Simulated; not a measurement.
# Collinear magnetic orders of hypothetical ScV, part 2 of 2

A self-consistent run ends on one state, which hangs on the start. Several orders of hypothetical ScV are therefore started and their energies compared.

Plane-wave spin-polarised DFT; first run at PBEsol; each input names its own settings.

So far: Set-up; Coarse relaxation; Relaxing the structure. The relaxed cell has a, b, c = 2.881, 11.045, 4.422 Å (conventional setting).

## 4. Order 1, typed as ferro ++

Level of this step: PBEsol; plane-wave spin-polarised DFT, collinear, default PAW files, self-consistent single point.

The density is converged from the given moments; the state reached depends on that start.

All moments start parallel, the simplest order.

Contents of input.yaml:

```yaml
crystal:
  lattice:
    - [1.44054089, -5.52256401, 0.0]
    - [1.44054089, 5.52256401, 0.0]
    - [0.0, 0.0, 4.42176871]
  atoms:
    - { symbol: Sc, position: [0.1711162, 0.8288838, 0.25] }
    - { symbol: Sc, position: [0.8288838, 0.1711162, 0.75] }
    - { symbol: V, position: [0.44597862, 0.55402138, 0.25], spin: 1.5 }
    - { symbol: V, position: [0.55402138, 0.44597862, 0.75], spin: 1.5 }
magnetization:
  spin_polarized: true
kpoints:
  mp_grid: { grid: [12, 12, 8] }
hamiltonian:
  xc: pbesol
scf:
  occupations: { method: fermi_dirac, width: 0.1 }
checkpoint:
  write: ground.run
  compress: false
  write_wavefunctions: false
  write_every: 100000
```

The run is started by

```console
> dft run input.yaml --threads 2 --pin off --max-ram 5120MiB --backend cpu --events-out ev --progress --plain --runs-dir out
```

Numbers of over 12 decimals in the logs are rounded to 6 here.

What it wrote:

```text
[...]
Crystal: 4 atoms, lattice volume = 70.355 Å³
Basis set: ecut = 420 eV, 1381 PW (Γ)
Bands: 31, of which v1, the nominal top of the filled ones, is band 24 counted from 1 (23 counted from 0)
Symmetry: 8 space group operations
[...]
k-points: 215 of 1152
[...]
Starting moments: Σ|m| = 3 μB on 2 of 4 sites
[...]
SCF iter   1: F=—  HF=-9993.499193 eV  |F-HF|=—  |Δ(HF+E_count)|=         —  Δρ=7.58e-2 (↑7.58e-2 ↓3.54e-2)  dr2=2.64e0  dr2_m=1.67e0  M=0.534 μB ∫|m|=1.022 μB  β_m=0.30  ethr=3.10e-3  ⟨swp⟩=3.8  Hψ=43329  notcnv=0
[...]
SCF iter  12: F=-9992.378819 eV  HF=-9992.378819 eV  |F-HF|=9.41e-9  |Δ(HF+E_count)|=  6.91e-11  Δρ=1.39e-6 (↑1.39e-6 ↓1.21e-6)  dr2=1.03e-8  dr2_m=1.22e-11  M=0.000 μB ∫|m|=0.000 μB  ethr=1.08e-11  ⟨swp⟩=1.0  Hψ=37591  notcnv=0
SCF 1 converged in 12 iterations: F = -9992.378819 eV  dr2 = 1.03e-8
[...]
SCF converged after 12 iterations
Magnetization: 0.0000 μB (24.0000 up, 24.0000 down)
Absolute magnetization: 0.0000 μB (∫|ρ↑−ρ↓|, with the PAW one-centre terms)
[...]
Per-site moments (μB) at R_I (Å): [(-2.820817724498426e-6, 1.185441), (-2.8208177244599267e-6, 1.185441), (4.881756489505419e-6, 1.036359), (4.881756489476412e-6, 1.036359)]
Free energy (F): -9992.378819 eV
[...]
Internal energy: -9992.235116 eV  (E = F + TS)
E sigma→0 (E₀):  -9992.306968 eV
Entropy (-TS):   -0.143703 eV (-35.926 meV/atom)
Fermi energy:    13.003494 eV
[...]
```

Run time: 30 s. Hardware: 2 threads of Arm Neoverse V2, shared host; peak memory 0.93 GiB; 58 s of CPU time.

The site moment vanishes on all atoms.

The run ends non-magnetic by the rule used here (no moment over 0.15 μB; the largest is 0.000).

## 5. Run 2 (antiferro q=(1/2,1/2,0) +−−+)

Wavevectors q are in fractions of the reciprocal vectors of the first cell as typed.

Now an order with opposed moments, at the same cutoff and smearing.

This order needs a doubled cell of 8 atoms.

input.yaml, the sections that differ from step 4:

```yaml
crystal:
  lattice:
    - [2.88108178, -11.04512802, 0.0]
    - [2.88108178, 0.0, 0.0]
    - [0.0, 0.0, 4.42176871]
  atoms:
    - { symbol: Sc, position: [0.6711162, 0.8288838, 0.25] }
    - { symbol: Sc, position: [0.1711162, 0.8288838, 0.25] }
    - { symbol: Sc, position: [0.3288838, 0.1711162, 0.75] }
    - { symbol: Sc, position: [0.8288838, 0.1711162, 0.75] }
    - { symbol: V, position: [0.94597862, 0.55402138, 0.25], spin: 1.5 }
    - { symbol: V, position: [0.44597862, 0.55402138, 0.25], spin: -1.5 }
    - { symbol: V, position: [0.05402138, 0.44597862, 0.75], spin: -1.5 }
    - { symbol: V, position: [0.55402138, 0.44597862, 0.75], spin: 1.5 }
kpoints:
  mp_grid: { grid: [6, 12, 8] }
# magnetization, hamiltonian, scf, checkpoint: as in step 4
```

What it wrote:

```text
[...]
Crystal: 8 atoms, lattice volume = 140.709 Å³
Basis set: ecut = 420 eV, 2771 PW (Γ)
Bands: 62, of which v1, the nominal top of the filled ones, is band 48 counted from 1 (47 counted from 0)
Symmetry: 8 space group operations
[...]
k-points: 125 of 576
[...]
Starting moments: Σ|m| = 6 μB on 4 of 8 sites
Starting magnetic order: antiferromagnet; a translation exchanges its spin sublattices: spin-degenerate at every k-point
[...]
SCF iter   1: F=—  HF=-19987.081938 eV  |F-HF|=—  |Δ(HF+E_count)|=         —  Δρ=5.79e-2 (↑5.79e-2 ↓5.79e-2)  dr2=5.31e0  dr2_m=3.12e0  M=0.000 μB ∫|m|=1.929 μB  β_m=0.30  ethr=3.10e-3  ⟨swp⟩=6.8  Hψ=27904  notcnv=0
[...]
SCF iter  13: F=-19984.757640 eV  HF=-19984.757640 eV  |F-HF|=7.28e-12  |Δ(HF+E_count)|=   2.42e-9  Δρ=2.77e-7 (↑2.77e-7 ↓2.77e-7)  dr2=1.69e-10  dr2_m=7.31e-11  M=0.000 μB ∫|m|=0.000 μB  ethr=1.59e-11  ⟨swp⟩=1.0  Hψ=18067  notcnv=0
SCF 1 converged in 13 iterations: F = -19984.757640 eV  dr2 = 1.69e-10
[...]
the search or the solves at the SCF's close seem to have found levels that the self-consistency loop had missed (the run counts 2). By its estimate they hold 2.11e-11 electrons. The energies and the density leave them out; if the run goes on with those levels, later outputs use occupations computed again with them
[...]
SCF converged after 13 iterations
Magnetization: 0.0000 μB (48.0000 up, 48.0000 down)
Absolute magnetization: 0.0001 μB (∫|ρ↑−ρ↓|, with the PAW one-centre terms)
[...]
Per-site moments (μB) at R_I (Å): [(-5.62632085755073e-6, 1.185441), (5.626320857550729e-6, 1.185441), (5.626320857503207e-6, 1.185441), (-5.62632085750321e-6, 1.185441), (5.79408632057347e-6, 1.036359), (-5.794086320573469e-6, 1.036359), (-5.794086320651203e-6, 1.036359), (5.794086320651202e-6, 1.036359)]
Free energy (F): -19984.757640 eV
[...]
Internal energy: -19984.470236 eV  (E = F + TS)
E sigma→0 (E₀):  -19984.613938 eV
Entropy (-TS):   -0.287404 eV (-35.925 meV/atom)
Fermi energy:    13.003486 eV
[...]
--- Band table (eV; the first three rows and the last of 250) ---
  k-point 0 ↑: bands = [... 44 lower, 12.5070, 12.6094, 12.6175, 12.8992, 13.3971, 13.4243, 13.4643, 13.7123, ... 10 higher]
  k-point 1 ↑: bands = [... 44 lower, 12.5130, 12.6296, 12.7271, 12.8426, 13.4238, 13.4753, 13.6140, 13.6950, ... 10 higher]
  k-point 2 ↑: bands = [... 44 lower, 12.6549, 12.7354, 12.8134, 13.2195, 13.4708, 13.5128, 13.5273, 13.7138, ... 10 higher]
  k-point 124 ↓: bands = [... 44 lower, 12.3861, 12.3861, 12.3861, 12.3861, 13.3761, 13.3761, 13.3761, 13.3761, ... 10 higher]
```

It took 3 min on 2 threads; peak memory 2.1 GiB; 5.9 min of CPU time.

The site moment vanishes on all atoms.

The run ends non-magnetic by the rule used here (no moment over 0.15 μB; the largest is 0.000).

## 6. Outcome

```
lowest state found        : non-magnetic
starts that kept a moment : 0 of 2
```

In words: None of the 2 starts keeps a moment, so these runs find no magnetism at this level; orders in larger cells may still exist. The runs' energies spread over under 0.001 meV an atom. Over both relaxations the volume changed by -12.6 %. The shortest V–V distance went from 2.20 to 2.51 Å.

What this leaves open: Only free energies at a smearing of 0.1 eV are compared; with states at the Fermi level the differences shift at zero width. Only the starts of this study were tried; further patterns, canted and longer-period orders are not in the ranking. The compound is invented; its stability against other structures was not tested.

[Logs and program files are shortened in this print: banners, set-up blocks, solver, clock and traceback lines can be left out without a mark of their own.]

[Logs are printed without paths, hosts, clocks, repeated set-up lines and the standing remarks that a program may print on its own settings, such as how far it seeks lower states.]

[Hosts, paths, dates, database ids (printed as entryN), source tags and the programs' standing remarks are cut or masked in the printed files.]

[Where a cell is said to come from a database of computed structures, the database is the Materials Project.]
